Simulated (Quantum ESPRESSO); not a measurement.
## BAs: electronic free energy of the static lattice less the lowest against volume, fitted and tested on a withheld row

System: BAs, 1 B and 1 As in the cell, space group F-43m. From the study “BAs (F-43m): pressure coefficients of the zone-centre modes”.

Method: DFT LDA, scalar-relativistic, plane waves, GBRV ultrasoft pseudopotentials (Quantum ESPRESSO 7.5). Settings shared by all rows: cutoff 50 Ry, 8×8×8 k-mesh, fixed occupations, SCF threshold 1.00e-12 Ry.

Each row is one run; the cell is scaled evenly and the fractional positions agree within 0.0002.

Results; the value marked ? is withheld (times on 4 MPI ranks of Arm Neoverse V2, shared host):

```
volume (Å³/atom)  electronic free energy of the static lattice less the lowest (meV/atom)   time
          11.993                                                                    79.94  2.5 s
          12.216                                                                    54.60  2.5 s
           12.46                                                                    33.01  2.3 s
          12.729                                                                        ?  3.7 s
           13.03                                                                     4.47    3 s
          13.369                                                                     0.00  2.8 s
          13.759                                                                     4.63  2.8 s
```

Q: What electronic free energy of the static lattice less the lowest should the row at volume = 12.729 Å³/atom hold? Fit a suitable law to the other rows.

**Law.** Energy against volume follows the Birch–Murnaghan form, which is a polynomial in the Eulerian strain: third order, a cubic in t = (V/12.729)^(−2/3) − 1. In symbols, E = c0 + c1 t + c2 t² + c3 t³, with electronic free energy of the static lattice less the lowest in meV/atom.

**Fit.** Least squares on 6 rows gives c0 = 15.9746, c1 = 974.326, c2 = 14889.2 and c3 = 1084.94.

```
volume (Å³/atom)          t  computed     fit  computed − fit
          11.993   0.040505     79.94  79.940           0.000
          12.216   0.027804     54.60  54.598           0.002
           12.46   0.014341     33.01  33.013          -0.003
           13.03   -0.01546      4.47   4.466           0.004
          13.369  -0.032175      0.00   0.003          -0.003
          13.759  -0.050551      4.63   4.629           0.001
```

The slope vanishes at t = -0.03284, so the minimum lies at V = 12.729 × (1 + t)^(−3/2) = 13.38 Å³/atom. There B = V d²E/dV² = (4/9)(1 + t)² (d²E/dt²) / V = 147 GPa.

**Prediction.** At volume = 12.729 Å³/atom, t = 0, so the law predicts 15.975 meV/atom. The computed value is 15.96 meV/atom, 0.015 below the prediction. The row lies between fitted rows, so this is an interpolation. The miss is 5.4 times the rms residual of the fit, 0.003.

[Host names and launcher messages were left out of these logs when they were recorded.]

[Logs are printed without paths, hosts, clocks, repeated set-up lines and the standing remarks that a program may print on its own settings, such as how far it seeks lower states.]

[Hosts, paths, dates, database ids (printed as entryN), source tags and the programs' standing remarks are cut or masked in the printed files.]
